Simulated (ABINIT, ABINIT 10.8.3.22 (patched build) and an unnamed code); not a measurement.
**Excitons of Li2HN (R3m): kernels and approximations**

Aim: the absorption spectrum of Li2HN (R3m) with electron-hole interaction, and what each part of the kernel does.

Main program and level: ABINIT 10.8.3.22 (patched build) and the unnamed code; PBEsol and many-body steps on it, plane waves.

This is a report of a sequence of runs, with most program output left out.

### 1. The structure

It takes space group R3m (No. 160, trigonal). Conventional cell: a = 3.603 Å, b = 3.603 Å, c = 9.097 Å, α = 90.00°, β = 90.00°, γ = 120.00°. Li has 1 H at 1.76 Å and 3 N at 2.09 Å nearest. Nearest to Li lie 4 N at 2.07 to 2.29 Å and 3 H at 2.08 Å. Nearest to H lie 1 N at 1.03 Å and 4 Li at 1.76 to 2.08 Å. Nearest to N lie 1 H at 1.03 Å and 7 Li at 2.07 to 2.29 Å. Farther neighbours and most contacts between anions are not listed.

The cell and positions are those that the Materials Project relaxed with its own functionals (PBE, PBE+U or r2SCAN), kept fixed.

### 2. Empty states on the mesh, 4×4×4 mesh, 33 bands

This step: ABINIT 10.8.3.22 (patched build); DFT, PBEsol, plane waves, norm-conserving pseudopotentials.

The sums over transitions need many empty states on a uniform mesh; this step solves for them.

File run.abi:

```
acell 3*1.0 Angstrom
rprim 
  1.801550854310 1.040125870694 3.032341226900
  -1.801550854310 1.040125870694 3.032341226900
  0.000000000000 -2.080251741389 3.032341226900
ntypat 3
znucl 3 1 7
natom 4
typat 1 1 2 3
xred 
  0.282210000000 0.282210000000 0.282210000000
  0.747246000000 0.747246000000 0.747246000000
  0.088517000000 0.088517000000 0.088517000000
  0.975026000000 0.975026000000 0.975026000000
pp_dirpath "pseudos"
pseudos "Li.upf, H.upf, N.upf"
ecut 36
ngkpt 4 4 4
nshiftk 1
shiftk 0 0 0
kptopt 1
chksymbreak 0
iscf -2
irdden 1
istwfk *1
nband 33
nbdbuf 4
tolwfr 1e-09
nstep 60
prtvol 0
indata_prefix "in"
outdata_prefix "out"
tmpdata_prefix "tmp"
```

On the command line:

```bash
$ abinit run.abi > log
```

This step gave:

```yaml
gap: 2.408 eV
k_of_the_valence_top: 0, 0, 0
k_of_the_conduction_bottom: 0, 0, 0
least_direct_gap: 2.408 eV
k_points_computed: 13
lowest_point_of_the_top_converged_band_above_the_valence_top: 37.80 eV
```

On this mesh the gap is 2.408 eV.

The density comes from a self-consistent run that is not shown.

### 3. Screening, 4×4×4 mesh, 29 bands, screening to 98 eV

The RPA dielectric matrix is built and inverted for each q.

This step: RPA screening on PBEsol, plane waves, norm-conserving pseudopotentials.

run.abi: that of step 2 with these lines changed.

```diff
@@ -22,10 +22,11 @@
 chksymbreak 0
-iscf -2
-irdden 1
 istwfk *1
-nband 33
-nbdbuf 4
-tolwfr 1e-09
-nstep 60
-prtvol 0
+occopt 1
+irdwfk 1
+optdriver 3
+nband 29
+ecuteps 3.6
+inclvkb 2
+awtr 1
+symchi 1
 indata_prefix "in"
```

On the command line:

```bash
$ abinit run.abi > log
```

Numbers from this step:

```yaml
eps_infinity_with_local_fields_on_this_mesh_along_the_program_s_q_direction: 3.644
the_same_without_local_fields: 4.144
plasma_frequency: 22.03 eV
plane_waves_in_the_screening_matrix: 65
```

Local fields lower ε∞ by 12 %. On a Γ-centred mesh this coarse the value itself is usually too large, while a short band sum pulls it down.

### 4. Self-energy, 4×4×4 mesh, 29 bands, screening to 98 eV

The self-energy is evaluated for the states that the input lists, and the levels follow from it, in one-shot runs by the linearised quasiparticle equation.

This step: G0W0 on PBEsol, plane waves, norm-conserving pseudopotentials.

run.abi: that of step 3 with these lines changed.

```diff
@@ -25,8 +25,15 @@
 irdwfk 1
-optdriver 3
+optdriver 4
 nband 29
+gwcalctyp 0
+ecutsigx 36
+symsigma 1
+nkptgw 1
+kptgw 
+  0.0000000000 0.0000000000 0.0000000000
+bdgw 
+  5 8
 ecuteps 3.6
-inclvkb 2
-awtr 1
-symchi 1
+irdscr 1
+ppmodel 1
 indata_prefix "in"
```

On the command line:

```bash
$ abinit run.abi > log
```

This step gave:

* G0W0 gap on the points computed: 3.880 eV
* starting gap on the mesh: 2.408 eV
* k of the valence top: 0, 0, 0
* k of the conduction bottom: 0, 0, 0
* least direct G0W0 gap on the computed points: 3.880 eV

The gap on the mesh goes from 2.41 eV to 3.88 eV, a correction of +1.47 eV.

The gap opens by 1.472 eV; the next steps shift the empty bands rigidly by 1.472 eV.

### 5. Excitons

Light makes an electron and a hole together. The Bethe-Salpeter equation adds their screened attraction and their exchange, in a window of bands around the gap.

This step: Bethe-Salpeter equation on PBEsol with a scissors shift, plane waves, norm-conserving pseudopotentials.

run.abi: that of step 4 with these lines changed.

```diff
@@ -25,15 +25,17 @@
 irdwfk 1
-optdriver 4
-nband 29
-gwcalctyp 0
-ecutsigx 36
-symsigma 1
-nkptgw 1
-kptgw 
-  0.0000000000 0.0000000000 0.0000000000
-bdgw 
-  5 8
+optdriver 99
+bs_calctype 1
+mbpt_sciss 1.472 eV
+bs_loband 4
+nband 8
+bs_exchange_term 1
+bs_coulomb_term 11
+bs_coupling 0
+bs_algorithm 1
+bs_freq_mesh 0 10 0.1 eV
+zcut 0.15 eV
 ecuteps 3.6
+ecutwfn 18
+inclvkb 2
 irdscr 1
-ppmodel 1
 indata_prefix "in"
```

On the command line:

```bash
$ abinit run.abi > log
```

Numbers from this step:

```
direct gap of the transition levels                            : 3.880 eV
transitions in the window                                      : 384
first strong exciton (over a fiftieth of the strongest listed) : 3.000 eV
lowest state                                                   : 3.000 eV
binding of the lowest state below the direct gap               : 0.8796 eV
Coulomb term of one mesh cell                                  : 0.8652 eV
```

The binding is 1.0 times the screened Coulomb term of one mesh cell (0.87 eV), so it is not shown settled.

The lowest state lies at 3.000 eV, 0.880 eV under the direct gap.

Lines within 3 meV are set at the lowest of them, and the highest group, which the list may cut short, is left out. Lines of the exciton spectrum (strongest = 100):

| position (eV) | lines merged | oscillator strength, relative |
| --- | --- | --- |
| 3.000 | 2 | 77 |
| 4.301 | 2 | 100 |
| 4.538 | 1 | 0.0 |
| 4.565 | 2 | 0.4 |
| 4.617 | 1 | 0.0 |
| 4.689 | 2 | 3.6 |
| 4.752 | 1 | 5.8 |
| 4.755 | 2 | 20 |
| 4.815 | 2 | 8.7 |

Mean over the three Cartesian directions of q; broadening 0.15 eV; transition window only. Limits: finite bands, cutoff and mesh; coarse k mesh; exciton not shown settled in the k mesh. The ε₂ by photon energy; read off at these points:

| photon energy (eV) | BSE | no electron-hole interaction | Kohn-Sham, no shift |
| --- | --- | --- | --- |
| 0.00 | 0 | 0 | 0 |
| 0.30 | 0.00847 | 0.0036 | 0.00953 |
| 0.70 | 0.0209 | 0.00863 | 0.0241 |
| 1.00 | 0.0322 | 0.0127 | 0.0385 |
| 1.40 | 0.0528 | 0.0192 | 0.0701 |
| 1.70 | 0.0769 | 0.0251 | 0.122 |
| 2.10 | 0.140 | 0.0356 | 0.427 |
| 2.40 | 0.264 | 0.0470 | 2.00 |
| 2.80 | 1.32 | 0.0730 | 0.373 |
| 3.00 | 3.54 | 0.0966 | 0.283 |
| 3.10 | 2.52 | 0.114 | 0.282 |
| 3.40 | 0.639 | 0.229 | 0.394 |
| 3.80 | 0.643 | 1.58 | 1.55 |
| 4.10 | 1.91 | 0.722 | 3.44 |
| 4.30 | 4.93 | 0.355 | 4.31 |
| 4.50 | 2.60 | 0.286 | 3.06 |
| 4.80 | 4.01 | 0.353 | 1.80 |
| 4.90 | 4.80 | 0.422 | 2.04 |
| 5.20 | 2.25 | 1.09 | 5.25 |
| 5.50 | 1.96 | 3.07 | 3.09 |
| 5.80 | 4.69 | 4.38 | 2.50 |
| 5.90 | 4.44 | 3.78 | 2.57 |
| 6.20 | 3.14 | 1.98 | 2.52 |
| 6.60 | 2.29 | 4.99 | 1.40 |
| 6.90 | 1.88 | 3.35 | 2.24 |
| 7.20 | 3.53 | 2.60 | 2.65 |
| 7.30 | 4.01 | 2.51 | 3.70 |
| 7.60 | 3.79 | 2.65 | 3.80 |
| 7.90 | 3.33 | 1.51 | 4.42 |
| 8.30 | 1.82 | 2.36 | 2.50 |
| 8.60 | 2.71 | 2.09 | 3.13 |
| 9.00 | 2.54 | 4.00 | 3.54 |
| 9.30 | 2.04 | 4.26 | 1.67 |
| 9.70 | 1.44 | 2.42 | 0.992 |
| 10.00 | 0.720 | 3.52 | 0.708 |

### 6. Triplet (no exchange term)

run.abi: that of step 5 with these lines changed.

```diff
@@ -28,5 +28,5 @@
 mbpt_sciss 1.472 eV
-bs_loband 4
+bs_loband 5
 nband 8
-bs_exchange_term 1
+bs_exchange_term 0
 bs_coulomb_term 11
@@ -34,3 +34,3 @@
 bs_algorithm 1
-bs_freq_mesh 0 10 0.1 eV
+bs_freq_mesh 0 8 0.05 eV
 zcut 0.15 eV
```

On the command line:

```bash
$ abinit run.abi > log
```

The lowest triplet lies at 2.948 eV; without spin-orbit coupling triplets are dark, so no spectrum is read.

### 7. Beyond Tamm-Dancoff

run.abi: that of step 6 with these lines changed.

```diff
@@ -30,5 +30,5 @@
 nband 8
-bs_exchange_term 0
+bs_exchange_term 1
 bs_coulomb_term 11
-bs_coupling 0
+bs_coupling 1
 bs_algorithm 1
```

On the command line:

```bash
$ abinit run.abi > log
```

This step gave:

```
direct gap of the transition levels              : 3.880 eV
transitions in the window                        : 256
lowest state                                     : 3 eV
binding of the lowest state below the direct gap : 0.8800 eV
Coulomb term of one mesh cell                    : 0.8652 eV
```

The binding is 1.0 times the screened Coulomb term of one mesh cell (0.87 eV), so it is not shown settled.

The lowest state lies at 3.000 eV, 0.880 eV under the direct gap.

### 8. RPA with local fields (no direct term)

run.abi: that of step 7 with these lines changed.

```diff
@@ -28,9 +28,9 @@
 mbpt_sciss 1.472 eV
-bs_loband 5
+bs_loband 4
 nband 8
 bs_exchange_term 1
-bs_coulomb_term 11
-bs_coupling 1
-bs_algorithm 1
-bs_freq_mesh 0 8 0.05 eV
+bs_coulomb_term 0
+bs_coupling 0
+bs_algorithm 2
+bs_freq_mesh 0 10 0.1 eV
 zcut 0.15 eV
@@ -40,2 +40,4 @@
 irdscr 1
+bs_haydock_niter 300
+bs_haydock_tol -0.02 0
 indata_prefix "in"
```

On the command line:

```bash
$ abinit run.abi > log
```

This step gave:

```
direct gap of the transition levels : 3.880 eV
transitions in the window           : 384
```

### 9. Dielectric constant by perturbation theory

This step: unnamed code; DFT, PBEsol, linear response to an electric field, plane waves, PAW.

ε∞ sets how strongly the crystal screens. Perturbation theory gives it with local fields and without a sum over empty bands.

File input.yaml:

```yaml
crystal:
  lattice:
    - [1.8015508543, 1.0401258707, 3.0323412269]
    - [-1.8015508543, 1.0401258707, 3.0323412269]
    - [0.0, -2.0802517414, 3.0323412269]
  atoms:
    - { symbol: Li, position: [0.28221, 0.28221, 0.28221] }
    - { symbol: Li, position: [0.747246, 0.747246, 0.747246] }
    - { symbol: H, position: [0.088517, 0.088517, 0.088517] }
    - { symbol: "N", position: [0.975026, 0.975026, 0.975026] }
kpoints:
  mp_grid: { grid: [8, 8, 8] }
hamiltonian:
  xc: pbesol
scf:
  occupations: { method: fixed }
dielectric: {}
```

On the command line:

```bash
$ dft run input.yaml --threads 1 --pin off --max-ram 1382MiB --backend cpu --events-out ev --progress --plain --runs-dir out
```

Run time: 35 s. Hardware: 1 thread; peak memory 0.45 GiB.

The field response gives a mean ε∞ of 3.70, which the model screening below takes as its input.

### 10. Model screening

This step: ABINIT 10.8.3.22 (patched build); Bethe-Salpeter equation on PBEsol with a scissors shift, plane waves, norm-conserving pseudopotentials.

run.abi: that of step 8 with these lines changed.

```diff
@@ -31,3 +31,3 @@
 bs_exchange_term 1
-bs_coulomb_term 0
+bs_coulomb_term 21
 bs_coupling 0
@@ -39,3 +39,4 @@
 inclvkb 2
-irdscr 1
+mdf_epsinf 3.7
+irdden 1
 bs_haydock_niter 300
```

On the command line:

```bash
$ abinit run.abi > log
```

Numbers from this step:

```
direct gap of the transition levels : 3.880 eV
transitions in the window           : 384
Coulomb term of one mesh cell       : 0.8519 eV
```

The ε₂ has structure finer than the step of the table below, so its rows give means over 0.5 eV, whole bins alone (the curve runs from 0 to 10 eV). Peaks (eV: height): BSE 3.00: 3.28, 4.30: 4.57, 5.00: 4.28, 5.80: 4.77, 7.70: 4.29, 8.60: 2.93, 9.10: 2.85; no electron-hole interaction 3.90: 1.98, 5.80: 4.38, 6.70: 5.12, 8.90: 4.37; Kohn-Sham, no shift 2.40: 2.00, 4.30: 4.31, 5.20: 5.25, 7.90: 4.42, 8.90: 4.36.

Mean over the three Cartesian directions of q; broadening 0.15 eV; transition window only. Limits: finite bands, cutoff and mesh; coarse k mesh; exciton not shown settled in the k mesh. Table of ε₂ by photon energy; means over each step:

| photon energy (eV) | BSE | no electron-hole interaction | Kohn-Sham, no shift |
| --- | --- | --- | --- |
| 0.5 | 0.0138 | 0.00609 | 0.0166 |
| 1.0 | 0.0309 | 0.0128 | 0.0394 |
| 1.5 | 0.0573 | 0.0212 | 0.0880 |
| 2.0 | 0.115 | 0.0330 | 0.386 |
| 2.5 | 0.389 | 0.0530 | 1.20 |
| 3.0 | 2.06 | 0.102 | 0.318 |
| 3.5 | 0.644 | 0.450 | 0.594 |
| 4.0 | 1.40 | 1.16 | 2.90 |
| 4.5 | 3.36 | 0.317 | 3.21 |
| 5.0 | 3.38 | 0.658 | 3.32 |
| 5.5 | 2.49 | 3.06 | 3.39 |
| 6.0 | 3.85 | 3.09 | 2.56 |
| 6.5 | 2.60 | 3.48 | 1.68 |
| 7.0 | 2.17 | 3.27 | 2.23 |
| 7.5 | 3.85 | 2.54 | 3.95 |
| 8.0 | 3.23 | 1.68 | 3.52 |
| 8.5 | 2.46 | 2.30 | 3.09 |
| 9.0 | 2.43 | 3.99 | 3.26 |
| 9.5 | 2.15 | 3.43 | 1.20 |

### 11. Empty states on the mesh, 6×6×6 mesh, 22 bands

This step: DFT, PBEsol, plane waves, norm-conserving pseudopotentials.

File run.abi:

```
acell 3*1.0 Angstrom
rprim 
  1.801550854310 1.040125870694 3.032341226900
  -1.801550854310 1.040125870694 3.032341226900
  0.000000000000 -2.080251741389 3.032341226900
ntypat 3
znucl 3 1 7
natom 4
typat 1 1 2 3
xred 
  0.282210000000 0.282210000000 0.282210000000
  0.747246000000 0.747246000000 0.747246000000
  0.088517000000 0.088517000000 0.088517000000
  0.975026000000 0.975026000000 0.975026000000
pp_dirpath "pseudos"
pseudos "Li.upf, H.upf, N.upf"
ecut 36
ngkpt 6 6 6
nshiftk 1
shiftk 0.11 0.21 0.31
kptopt 3
chksymbreak 0
iscf -2
irdden 1
istwfk *1
nband 22
nbdbuf 4
tolwfr 1e-09
nstep 60
prtvol 0
indata_prefix "in"
outdata_prefix "out"
tmpdata_prefix "tmp"
```

On the command line:

```bash
$ abinit run.abi > log
```

This step gave:

```yaml
gap: 2.485 eV
k_of_the_valence_top: 0.0183, 0.035, 0.0517
k_of_the_conduction_bottom: 0.0183, 0.035, 0.0517
least_direct_gap: 2.485 eV
k_points_computed: 216
lowest_point_of_the_top_converged_band_above_the_valence_top: 21.81 eV
```

On this mesh the gap is 2.485 eV.

### 12. Denser, shifted k mesh (6×6×6)

This step: Bethe-Salpeter equation on PBEsol with a scissors shift, plane waves, norm-conserving pseudopotentials.

run.abi: that of step 11 with these lines changed.

```diff
@@ -22,10 +22,23 @@
 chksymbreak 0
-iscf -2
+istwfk *1
+occopt 1
+irdwfk 1
+optdriver 99
+bs_calctype 1
+mbpt_sciss 1.472 eV
+bs_loband 4
+nband 8
+bs_exchange_term 1
+bs_coulomb_term 21
+bs_coupling 0
+bs_algorithm 2
+bs_freq_mesh 0 10 0.1 eV
+zcut 0.15 eV
+ecuteps 3
+ecutwfn 18
+inclvkb 2
+mdf_epsinf 3.7
 irdden 1
-istwfk *1
-nband 22
-nbdbuf 4
-tolwfr 1e-09
-nstep 60
-prtvol 0
+bs_haydock_niter 300
+bs_haydock_tol -0.02 0
 indata_prefix "in"
```

On the command line:

```bash
$ abinit run.abi > log
```

This step gave:

```yaml
direct_gap_of_the_transition_levels: 3.957 eV
transitions_in_the_window: 1296
coulomb_term_of_one_mesh_cell: 0.5679 eV
```

### 13. Empty states on the mesh, 8×8×8 mesh, 22 bands

This step: DFT, PBEsol, plane waves, norm-conserving pseudopotentials.

run.abi: that of step 12 with these lines changed.

```diff
@@ -17,3 +17,3 @@
 ecut 36
-ngkpt 6 6 6
+ngkpt 8 8 8
 nshiftk 1
@@ -22,23 +22,10 @@
 chksymbreak 0
+iscf -2
+irdden 1
 istwfk *1
-occopt 1
-irdwfk 1
-optdriver 99
-bs_calctype 1
-mbpt_sciss 1.472 eV
-bs_loband 4
-nband 8
-bs_exchange_term 1
-bs_coulomb_term 21
-bs_coupling 0
-bs_algorithm 2
-bs_freq_mesh 0 10 0.1 eV
-zcut 0.15 eV
-ecuteps 3
-ecutwfn 18
-inclvkb 2
-mdf_epsinf 3.7
-irdden 1
-bs_haydock_niter 300
-bs_haydock_tol -0.02 0
+nband 22
+nbdbuf 4
+tolwfr 1e-09
+nstep 60
+prtvol 0
 indata_prefix "in"
```

On the command line:

```bash
$ abinit run.abi > log
```

This step gave:

```yaml
gap: 2.452 eV
k_of_the_valence_top: 0.0138, 0.0263, 0.0388
k_of_the_conduction_bottom: 0.0138, 0.0263, 0.0388
least_direct_gap: 2.452 eV
k_points_computed: 512
lowest_point_of_the_top_converged_band_above_the_valence_top: 21.72 eV
```

On this mesh the gap is 2.452 eV.

### 14. Denser, shifted k mesh (8×8×8)

This step: Bethe-Salpeter equation on PBEsol with a scissors shift, plane waves, norm-conserving pseudopotentials.

run.abi: that of step 13 with these lines changed.

```diff
@@ -22,10 +22,23 @@
 chksymbreak 0
-iscf -2
+istwfk *1
+occopt 1
+irdwfk 1
+optdriver 99
+bs_calctype 1
+mbpt_sciss 1.472 eV
+bs_loband 4
+nband 8
+bs_exchange_term 1
+bs_coulomb_term 21
+bs_coupling 0
+bs_algorithm 2
+bs_freq_mesh 0 10 0.1 eV
+zcut 0.15 eV
+ecuteps 3
+ecutwfn 18
+inclvkb 2
+mdf_epsinf 3.7
 irdden 1
-istwfk *1
-nband 22
-nbdbuf 4
-tolwfr 1e-09
-nstep 60
-prtvol 0
+bs_haydock_niter 300
+bs_haydock_tol -0.02 0
 indata_prefix "in"
```

On the command line:

```bash
$ abinit run.abi > log
```

This step gave:

```yaml
direct_gap_of_the_transition_levels: 3.924 eV
transitions_in_the_window: 3072
coulomb_term_of_one_mesh_cell: 0.4259 eV
```

### 15. Window without empty bands

run.abi: that of step 14 with these lines changed.

```diff
@@ -17,6 +17,6 @@
 ecut 36
-ngkpt 8 8 8
+ngkpt 4 4 4
 nshiftk 1
-shiftk 0.11 0.21 0.31
-kptopt 3
+shiftk 0 0 0
+kptopt 1
 chksymbreak 0
@@ -28,17 +28,14 @@
 mbpt_sciss 1.472 eV
-bs_loband 4
-nband 8
+bs_loband 5
+nband 6
 bs_exchange_term 1
-bs_coulomb_term 21
+bs_coulomb_term 11
 bs_coupling 0
-bs_algorithm 2
-bs_freq_mesh 0 10 0.1 eV
+bs_algorithm 1
+bs_freq_mesh 0 7 0.05 eV
 zcut 0.15 eV
-ecuteps 3
+ecuteps 3.6
 ecutwfn 18
 inclvkb 2
-mdf_epsinf 3.7
-irdden 1
-bs_haydock_niter 300
-bs_haydock_tol -0.02 0
+irdscr 1
 indata_prefix "in"
```

On the command line:

```bash
$ abinit run.abi > log
```

The run stopped with an error.

The program's words: BSp%nbnds cannot be smaller than homo while BSp%nbnds = 6 and Dtset%nelect =    12.00

The fault put into this input: window without empty bands.

### 16. The runs together

| run | mesh | transitions | broadening (eV) | direct gap (eV) | lowest state (eV) | binding (eV) | mesh cell's term (eV) | tallest peak (eV) | height |
| --- | --- | --- | --- | --- | --- | --- | --- | --- | --- |
| excitons | 4×4×4 | 384 | 0.15 | 3.880 | 3.000 | 0.880 | 0.865 | 4.30 | 4.93 |
| triplet (no exchange term) | 4×4×4 | 256 | 0.15 | 3.880 | 2.948 | 0.932 | 0.865 | - | - |
| beyond Tamm-Dancoff | 4×4×4 | 256 | 0.15 | 3.880 | 3.000 | 0.880 | 0.865 | 4.30 | 4.71 |
| RPA with local fields (no direct term) | 4×4×4 | 384 | 0.15 | 3.880 | - | - | - | 6.70 | 4.76 |
| model screening | 4×4×4 | 384 | 0.15 | 3.880 | - | - | 0.852 | 5.80 | 4.77 |
| denser, shifted k mesh (6×6×6) | 6×6×6 | 1296 | 0.15 | 3.957 | - | - | 0.568 | 5.20 | 5.85 |
| denser, shifted k mesh (8×8×8) | 8×8×8 | 3072 | 0.15 | 3.924 | - | - | 0.426 | 5.20 | 6.29 |

### 17. Summary of results

| Item | Value |
| --- | --- |
| excitons | lowest state 3.000 eV (not settled in the k mesh) |
| triplet (no exchange term) | lowest state 2.948 eV (not settled in the k mesh) |
| beyond Tamm-Dancoff | lowest state 3.000 eV (not settled in the k mesh) |
| RPA with local fields (no direct term) | tallest peak 6.7 eV |
| model screening | tallest peak 5.8 eV |
| denser, shifted k mesh (6×6×6) | tallest peak 5.2 eV |
| denser, shifted k mesh (8×8×8) | tallest peak 5.2 eV |

On the 4×4×4 mesh the lowest exciton lies at 3.000 eV, 0.880 eV below the direct gap; one cell of the mesh carries a screened Coulomb term of 0.87 eV by a cubic estimate, rough for this lattice, so this binding is not shown settled. Triplet (no exchange term), against «excitons (4×4×4)»: the lowest state moves by −0.053 eV (keys changed: bs_loband, bs_exchange_term and bs_freq_mesh). Triplets are dark. Beyond Tamm-Dancoff, against «excitons (4×4×4)»: the lowest state stays within 0.01 eV (keys changed: bs_loband, bs_coupling and bs_freq_mesh). RPA with local fields (no direct term), against «excitons (4×4×4)»: the tallest peak goes from 4.30 eV to 6.70 eV (keys changed: bs_coulomb_term, bs_algorithm, bs_haydock_niter and bs_haydock_tol). Model screening, against «excitons (4×4×4)»: the tallest peak goes from 4.30 eV to 5.80 eV (keys changed: bs_coulomb_term, bs_algorithm, irdscr, mdf_epsinf, irdden, bs_haydock_niter and bs_haydock_tol). Denser, shifted k mesh (6×6×6), against «model screening (4×4×4)»: the tallest peak goes from 5.80 eV to 5.20 eV (keys changed: ngkpt, shiftk, kptopt and ecuteps). Denser, shifted k mesh (8×8×8), against «denser, shifted k mesh (6×6×6)»: the tallest peak stays (keys changed: ngkpt). For «beyond Tamm-Dancoff» the program prints the energy to 0.01 eV alone, so further digits and smaller shifts mean nothing. A rigid shift treats all transitions alike. In the G0W0 table the openings from the upper filled bands to the empty bands at the same k run from +1.47 to +1.83 eV (median +1.65), where the shift is +1.47 eV, so peaks stand off by such differences. Lines within a few meV of each other can be one level split by numerical noise, or distinct levels. Screening is static and electronic alone, and only transitions inside the band window count. The 4×4×4 mesh is coarse for this cell, which bears on the long-range parts of exchange and screening.

[Paths, hosts, dates, memory and timing lines, banners, echoed tables and standing remarks are left out of the program output.]

[Logs are printed without paths, hosts, clocks, repeated set-up lines and the standing remarks that a program may print on its own settings, such as how far it seeks lower states.]

[Runs of the session that timed out or met a known fault of the program may be left out.]

[Hosts, paths, dates, database ids (printed as entryN), source tags and the programs' standing remarks are cut or masked in the printed files.]

[G0W0 gaps are taken among the corrected bands and points alone; a level outside them can change the order at an edge.]

[Where the unnamed code stands beside ABINIT at settings called matched, ABINIT's density can come from a denser mesh and the files from another edition; pairs whose starting gaps differed by over 0.03 eV were left out, so agreement reads better than it is.]
